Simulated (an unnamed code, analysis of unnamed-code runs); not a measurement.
# Preparing ScOF (P2_1/c) as a host crystal, part 2 of 3

Aim: the runs on the perfect crystal ScOF (P2_1/c) that a defect calculation needs first.

unnamed code; plane-wave PAW DFT, PBEsol; relaxation of the host's cell and atoms (the session's first sound run).

So far: The starting structure; Host cell relaxation.

### Step 3. Dielectric tensors of the host

The response to a uniform electric field gives the electronic dielectric tensor.

This step: plane-wave PAW DFPT, PBEsol; dielectric tensors, Born charges and zone-centre modes of the host (unnamed code).

eps/input.yaml

```yaml
crystal:
  lattice:
    - [5.1537628936, 0.0, -0.005580872]
    - [0.0, 5.1244897808, 0.0]
    - [-0.899249505, 0.0, 5.1352937698]
  atoms:
    - { symbol: Sc, position: [0.69172872, 0.472020584, 0.288034661] }
    - { symbol: Sc, position: [0.30827128, 0.972020584, 0.211965339] }
    - { symbol: Sc, position: [0.30827128, 0.527979416, 0.711965339] }
    - { symbol: Sc, position: [0.69172872, 0.027979416, 0.788034661] }
    - { symbol: O, position: [0.5437008799, 0.7462066387, 0.0119435432] }
    - { symbol: O, position: [0.4562991201, 0.2462066387, 0.4880564568] }
    - { symbol: O, position: [0.4562991201, 0.2537933613, 0.9880564568] }
    - { symbol: O, position: [0.5437008799, 0.7537933613, 0.5119435432] }
    - { symbol: F, position: [0.9427333576, 0.3272621715, 0.659059923] }
    - { symbol: F, position: [0.0572666424, 0.8272621715, 0.840940077] }
    - { symbol: F, position: [0.0572666424, 0.6727378285, 0.340940077] }
    - { symbol: F, position: [0.9427333576, 0.1727378285, 0.159059923] }
basis:
  ecutwfc: 420
hamiltonian:
  xc: pbesol
kpoints:
  mp_grid: { grid: [5, 5, 5] }
scf:
  occupations: { method: fixed }
  max_iter: 100
phonons:
  method: dfpt
  dielectric: true
  rigid_motions: translations
```

Command:

```
dft run input.yaml --threads 4 --pin off --max-ram 7536MiB --backend cpu --events-out ev --progress --plain --runs-dir out
```

Numbers of over 12 decimals in the logs are rounded to 6 here.

Output:

```text
[...]
Crystal: 12 atoms, lattice volume = 135.599 Å³
Basis set: ecut = 420 eV, 2651 PW (Γ), exchange–correlation on 72×72×72 points (8 copies of the dense FFT grid, shifted against one another)
Bands: 60, of which v1, the nominal top of the filled ones, is band 48 counted from 1 (47 counted from 0)
Symmetry: 4 space group operations
k-points: 63 of 125 (irreducible under 1 space group operation, time reversal used)
[...]
SCF iter   1: F=—  HF=-13915.133882 eV  |F-HF|=—  |Δ(HF+E_count)|=         —  Δρ=1.70e-2  dr2=2.96e-1  ethr=1.77e-3  ⟨swp⟩=3.0  Hψ=12503  notcnv=0  defer=420
[...]
SCF iter  10: F=-13915.060060 eV  HF=-13915.060060 eV  |F-HF|=6.55e-11  |Δ(HF+E_count)|=  6.26e-10  Δρ=2.11e-7  dr2=5.37e-11  ethr=1.00e-12  ⟨swp⟩=13.7  Hψ=22526  notcnv=0
SCF 1 converged in 10 iterations: F = -13915.060060 eV  dr2 = 5.37e-11
[...]
NSCF: frozen V_eff on 9 k-points
DFPT response loops at Γ: preconditioner auto → none (the input reference at scf.mixing.eps_inf says where Resta's filter doesn't serve); β = 0.50; Broyden in place of MSR1
SCF converged after 10 iterations
Free energy (F): -13915.060060 eV
[...]
Internal energy: -13915.060060 eV  (E = F + TS)
E sigma→0 (E₀):  -13915.060060 eV
Fermi energy:    7.408910 eV
[...]
--- Band table (eV; the first three rows and the last of 63) ---
[...]
[... further k-points left out ...]
--- Phonons (Γ-DFPT): 9 representative perturbations + reference, on 63 of 125 k-points (Σ response iterations 36) ---
  k mesh reduced under 1 symmetry operation, with k and −k counted as one. Each operation leaves every solved perturbation unchanged. A smaller set is not considered because the run solves the response to a homogeneous field
  ASR residual: 6.506e-5 → 0.000e0 eV/Å²; symmetrization residual: 2.514e-6 eV/Å²
  ASR residual per site (eV/Å²): 2.54e-5 2.54e-5 2.54e-5 2.54e-5 2.80e-5 2.80e-5 2.80e-5 2.80e-5 6.51e-5 6.51e-5 6.51e-5 6.51e-5
  Γ frequencies (cm⁻¹): 0.00 0.00 0.00 85.73 154.60 167.87 210.50 231.23 234.45 235.97 256.88 259.09 259.54 263.62 267.83 299.04 305.97 315.04 315.83 318.84 327.21 354.17 368.99 387.62 410.46 414.73 420.28 424.15 441.33 445.35 453.87 551.45 556.69 573.90 [...]
  ε∞ (high-frequency dielectric tensor):
        3.334138     0.000000    -0.085494
        0.000000     4.059896     0.000000
       -0.085493     0.000000     3.962865
  ε⁰ (static dielectric tensor: ions relaxed, cell fixed):
        9.234738    -0.000000    -0.775897
       -0.000000    15.472474    -0.000000
       -0.775897    -0.000000    14.344932
  ε⁰ − ε∞ (ionic part):
        5.900600    -0.000000    -0.690403
       -0.000000    11.412577    -0.000000
       -0.690403    -0.000000    10.382067
  softest optical mode at Γ: 85.73 cm⁻¹; the repairs (sum rule, projections) moved no ω² at Γ by more than (1.61 cm⁻¹)²
  Born effective charges Z* (e; rows j = field, columns β = displacement):
    site 0:
         3.24691   -0.11126   -0.05594
         0.04533    3.99286    0.02354
        -0.06790    0.09370    3.78546
    site 1:
         3.24691    0.11126   -0.05594
        -0.04533    3.99286   -0.02354
        -0.06790   -0.09370    3.78546
    site 2:
         3.24691   -0.11126   -0.05594
         0.04533    3.99286    0.02354
        -0.06790    0.09370    3.78546
    site 3:
         3.24691    0.11126   -0.05594
        -0.04533    3.99286   -0.02354
        -0.06790   -0.09370    3.78546
    site 4:
        -1.48787   -0.01201    0.22793
         0.06027   -2.76469    0.16743
         0.22219    0.32719   -2.67916
    site 5:
        -1.48787    0.01201    0.22793
        -0.06027   -2.76469   -0.16743
         0.22219   -0.32719   -2.67916
    site 6:
        -1.48787   -0.01201    0.22793
         0.06027   -2.76469    0.16743
         0.22219    0.32719   -2.67916
    site 7:
        -1.48787    0.01201    0.22793
        -0.06027   -2.76469   -0.16743
         0.22219   -0.32719   -2.67916
    site 8:
        -1.75904   -0.49988   -0.17199
        -0.49745   -1.22817    0.26153
        -0.15429    0.25111   -1.10630
    site 9:
        -1.75904    0.49988   -0.17199
         0.49745   -1.22817   -0.26153
        -0.15429   -0.25111   -1.10630
    site 10:
        -1.75904   -0.49988   -0.17199
[...]
site 11:
[...]
Z* charge neutrality: 3.301e-5 e pre-enforcement
  k-mesh period / interband length: 25.6 Å / 1.21 Å = 21.23 at k = (0.0000, 0.0000, 0.0000), direct gap 4.798 eV — 14 or more, which is no proof of convergence
  optical modes at Γ without the LO–TO term, one row a degenerate level:
      ω (cm⁻¹)  modes    IR ((D/Å)²/amu)
[...]
optical modes at Γ + LO–TO along q̂ = [1.0000, 0.0000, 0.0000]:
      ω (cm⁻¹)  modes    IR ((D/Å)²/amu)
[...]
optical modes at Γ + LO–TO along q̂ = [0.0000, 1.0000, 0.0000]:
      ω (cm⁻¹)  modes    IR ((D/Å)²/amu)
[...]
optical modes at Γ + LO–TO along q̂ = [0.0000, 0.0000, 1.0000]:
      ω (cm⁻¹)  modes    IR ((D/Å)²/amu)
[...]
414.73      1             0.0000
        420.28      1             0.0000
        424.15      1             6.3167
        441.33      1             0.0000
        445.35      1             0.0000
        448.44      1             4.8146
        549.14      1             5.5668
        556.69      1             0.0000
        573.90      1             0.0000
        661.48      1             2.5388
        662.96      1             0.0000
        687.03      1            76.8038
```

Run time: 5.1 min. Hardware: 4 threads of Arm Neoverse V1, shared host; peak memory 2.3 GiB.

The column dr2 measures how far the density is from self-consistency, as an energy; F and HF (Harris–Foulkes) agree once it is small.

Electronic dielectric tensor:

```
 3.33  0.00 -0.09
 0.00  4.06  0.00
-0.09  0.00  3.96
```

Static dielectric tensor:

```
 9.23  0.00 -0.78
 0.00 15.47  0.00
-0.78  0.00 14.34
```

The principal values of the electronic dielectric tensor are 3.32, 3.97 and 4.06. The principal values of the static dielectric tensor are 9.12, 14.46 and 15.47.

### Step 4. Defect free supercell on its symmetric sites

This cell, the one that will hold the defects, is built from the relaxed host. It is run at the k-points of the defect runs; forces that show here come from the change of settings, chiefly the coarser sampling.

This step: plane-wave PAW DFT, PBEsol; single point of the defect-free supercell (unnamed code).

System of this step: ScOF (P2_1/c). The cell holds 48 atoms: 16 Sc, 16 O and 16 F. Its edges and angles: a = 9.451 Å, b = 8.407 Å, c = 9.451 Å, α = 109.8°, β = 114.3°, γ = 108.8°.

pristine.point/input.yaml

```yaml
crystal:
  lattice:
    - [-6.0530123986, 5.1244897808, 5.1408746418]
    - [4.2545133886, -5.1244897808, 5.1297128978]
    - [6.0530123986, 5.1244897808, -5.1408746418]
  atoms:
    - { symbol: Sc, position: [0.3800276225, 0.4898816905, 0.581874652] }
    - { symbol: Sc, position: [0.3800276225, 0.9898816905, 0.081874652] }
    - { symbol: Sc, position: [0.8800276225, 0.4898816905, 0.081874652] }
    - { symbol: Sc, position: [0.8800276225, 0.9898816905, 0.581874652] }
    - { symbol: Sc, position: [0.0919929615, 0.2601183095, 0.140145932] }
    - { symbol: Sc, position: [0.0919929615, 0.7601183095, 0.640145932] }
    - { symbol: Sc, position: [0.5919929615, 0.2601183095, 0.640145932] }
    - { symbol: Sc, position: [0.5919929615, 0.7601183095, 0.140145932] }
    - { symbol: Sc, position: [0.1199723775, 0.0101183095, 0.418125348] }
    - { symbol: Sc, position: [0.1199723775, 0.5101183095, 0.918125348] }
    - { symbol: Sc, position: [0.6199723775, 0.0101183095, 0.918125348] }
    - { symbol: Sc, position: [0.6199723775, 0.5101183095, 0.418125348] }
    - { symbol: Sc, position: [0.4080070385, 0.2398816905, 0.859854068] }
    - { symbol: Sc, position: [0.4080070385, 0.7398816905, 0.359854068] }
    - { symbol: Sc, position: [0.9080070385, 0.2398816905, 0.359854068] }
    - { symbol: Sc, position: [0.9080070385, 0.7398816905, 0.859854068] }
    - { symbol: O, position: [0.3790750909, 0.2778222115, 0.6449537593] }
    - { symbol: O, position: [0.3790750909, 0.7778222115, 0.1449537593] }
    - { symbol: O, position: [0.8790750909, 0.2778222115, 0.1449537593] }
    - { symbol: O, position: [0.8790750909, 0.7778222115, 0.6449537593] }
    - { symbol: O, position: [0.3671315478, 0.4721777885, 0.3512528794] }
    - { symbol: O, position: [0.3671315478, 0.9721777885, 0.8512528794] }
    - { symbol: O, position: [0.8671315478, 0.4721777885, 0.8512528794] }
    - { symbol: O, position: [0.8671315478, 0.9721777885, 0.3512528794] }
    - { symbol: O, position: [0.1209249091, 0.2221777885, 0.3550462407] }
    - { symbol: O, position: [0.1209249091, 0.7221777885, 0.8550462407] }
    - { symbol: O, position: [0.6209249091, 0.2221777885, 0.8550462407] }
    - { symbol: O, position: [0.6209249091, 0.7221777885, 0.3550462407] }
    - { symbol: O, position: [0.1328684522, 0.0278222115, 0.6487471206] }
    - { symbol: O, position: [0.1328684522, 0.5278222115, 0.1487471206] }
    - { symbol: O, position: [0.6328684522, 0.0278222115, 0.1487471206] }
    - { symbol: O, position: [0.6328684522, 0.5278222115, 0.6487471206] }
    - { symbol: F, position: [0.4931610473, 0.3008966403, 0.1349977646] }
    - { symbol: F, position: [0.4931610473, 0.8008966403, 0.6349977646] }
    - { symbol: F, position: [0.9931610473, 0.3008966403, 0.6349977646] }
    - { symbol: F, position: [0.9931610473, 0.8008966403, 0.1349977646] }
    - { symbol: F, position: [0.3341011243, 0.4491033597, 0.942264407] }
    - { symbol: F, position: [0.3341011243, 0.9491033597, 0.442264407] }
    - { symbol: F, position: [0.8341011243, 0.4491033597, 0.442264407] }
    - { symbol: F, position: [0.8341011243, 0.9491033597, 0.942264407] }
    - { symbol: F, position: [0.0068389527, 0.1991033597, 0.8650022354] }
    - { symbol: F, position: [0.0068389527, 0.6991033597, 0.3650022354] }
    - { symbol: F, position: [0.5068389527, 0.1991033597, 0.3650022354] }
    - { symbol: F, position: [0.5068389527, 0.6991033597, 0.8650022354] }
    - { symbol: F, position: [0.1658988757, 0.0508966403, 0.057735593] }
    - { symbol: F, position: [0.1658988757, 0.5508966403, 0.557735593] }
    - { symbol: F, position: [0.6658988757, 0.0508966403, 0.557735593] }
    - { symbol: F, position: [0.6658988757, 0.5508966403, 0.057735593] }
basis:
  ecutwfc: 420
  xc_grid: 2
hamiltonian:
  xc: pbesol
kpoints:
  mp_grid: { grid: [1, 1, 1] }
scf:
  occupations: { method: fermi_dirac, width: 0.01 }
  max_iter: 80
output:
  forces: true
checkpoint:
  write: "../pristine.point.run"
  compress: false
  write_wavefunctions: false
  write_every: 100000
```

Output:

```text
[...]
Crystal: 48 atoms, lattice volume = 542.398 Å³
Basis set: ecut = 420 eV, 10587 PW (Γ), exchange–correlation on 128×120×128 points (8 copies of the dense FFT grid, shifted against one another)
Bands: 240, of which v1, the nominal top of the filled ones, is band 192 counted from 1 (191 counted from 0)
Symmetry: 16 space group operations
[...]
k-points: 1
[...]
SCF iter   1: F=—  HF=-55660.375302 eV  |F-HF|=—  |Δ(HF+E_count)|=         —  Δρ=1.68e-2  dr2=1.14e0  ethr=1.77e-3  ⟨swp⟩=5.0  Hψ=855  notcnv=0  defer=20
[...]
SCF iter   8: F=-55660.089054 eV  HF=-55660.089054 eV  |F-HF|=5.72e-8  |Δ(HF+E_count)|=   3.54e-7  Δρ=3.05e-6  dr2=5.85e-8  ethr=2.60e-11  ⟨swp⟩=4.0  Hψ=704  notcnv=0
SCF 1 converged in 8 iterations: F = -55660.089054 eV  dr2 = 5.85e-8
[...]
SCF converged after 8 iterations
Free energy (F): -55660.089054 eV
[...]
Internal energy: -55660.089054 eV  (E = F + TS)
E sigma→0 (E₀):  -55660.089054 eV
Fermi energy:    9.756619 eV
[...]
--- Forces (eV/Å), atoms counted from 1 ---
  atom   1  Sc     0.01803890    -0.00119574     0.00647545
  atom   2  Sc     0.01803890    -0.00119574     0.00647545
  atom   3  Sc     0.01803890    -0.00119574     0.00647545
  atom   4  Sc     0.01803890    -0.00119574     0.00647545
  atom   5  Sc    -0.01803890    -0.00119574    -0.00647545
  atom   6  Sc    -0.01803890    -0.00119574    -0.00647545
  atom   7  Sc    -0.01803890    -0.00119574    -0.00647545
  atom   8  Sc    -0.01803890    -0.00119574    -0.00647545
  atom   9  Sc    -0.01803890     0.00119574    -0.00647545
  atom  10  Sc    -0.01803890     0.00119574    -0.00647545
  atom  11  Sc    -0.01803890     0.00119574    -0.00647545
  atom  12  Sc    -0.01803890     0.00119574    -0.00647545
  atom  13  Sc     0.01803890     0.00119574     0.00647545
  atom  14  Sc     0.01803890     0.00119574     0.00647545
  atom  15  Sc     0.01803890     0.00119574     0.00647545
  atom  16  Sc     0.01803890     0.00119574     0.00647545
  atom  17  O      0.02683434    -0.01029191     0.00869112
  atom  18  O      0.02683434    -0.01029191     0.00869112
  atom  19  O      0.02683434    -0.01029191     0.00869112
  atom  20  O      0.02683434    -0.01029191     0.00869112
  atom  21  O     -0.02683434    -0.01029191    -0.00869112
  atom  22  O     -0.02683434    -0.01029191    -0.00869112
  atom  23  O     -0.02683434    -0.01029191    -0.00869112
  atom  24  O     -0.02683434    -0.01029191    -0.00869112
  atom  25  O     -0.02683434     0.01029191    -0.00869112
  atom  26  O     -0.02683434     0.01029191    -0.00869112
  atom  27  O     -0.02683434     0.01029191    -0.00869112
  atom  28  O     -0.02683434     0.01029191    -0.00869112
  atom  29  O      0.02683434     0.01029191     0.00869112
  atom  30  O      0.02683434     0.01029191     0.00869112
  atom  31  O      0.02683434     0.01029191     0.00869112
  atom  32  O      0.02683434     0.01029191     0.00869112
  atom  33  F      0.01379334    -0.00236640    -0.01457161
  atom  34  F      0.01379334    -0.00236640    -0.01457161
  atom  35  F      0.01379334    -0.00236640    -0.01457161
  atom  36  F      0.01379334    -0.00236640    -0.01457161
  atom  37  F     -0.01379334    -0.00236640     0.01457161
  atom  38  F     -0.01379334    -0.00236640     0.01457161
  atom  39  F     -0.01379334    -0.00236640     0.01457161
  atom  40  F     -0.01379334    -0.00236640     0.01457161
  atom  41  F     -0.01379334     0.00236640     0.01457161
  atom  42  F     -0.01379334     0.00236640     0.01457161
  atom  43  F     -0.01379334     0.00236640     0.01457161
  atom  44  F     -0.01379334     0.00236640     0.01457161
  atom  45  F      0.01379334     0.00236640    -0.01457161
  atom  46  F      0.01379334     0.00236640    -0.01457161
  atom  47  F      0.01379334     0.00236640    -0.01457161
  atom  48  F      0.01379334     0.00236640    -0.01457161
  max |Σ_I F_I| component: 2.08e-17 eV/Å
```

The job ended after 3.2 s (4 threads; peak memory 0.74 GiB; 12 s of CPU time).

(Part 2 of 3 ends here.)

[Logs are printed without paths, hosts, clocks, repeated set-up lines and the standing remarks that a program may print on its own settings, such as how far it seeks lower states.]

[Hosts, paths, dates, database ids (printed as entryN), source tags and the programs' standing remarks are cut or masked in the printed files.]

[Runs of the host that timed out are not shown.]

[For some hosts the program warned that the k-mesh of the response run may be too coarse for force constants and the static dielectric constant; such warnings are not always shown.]
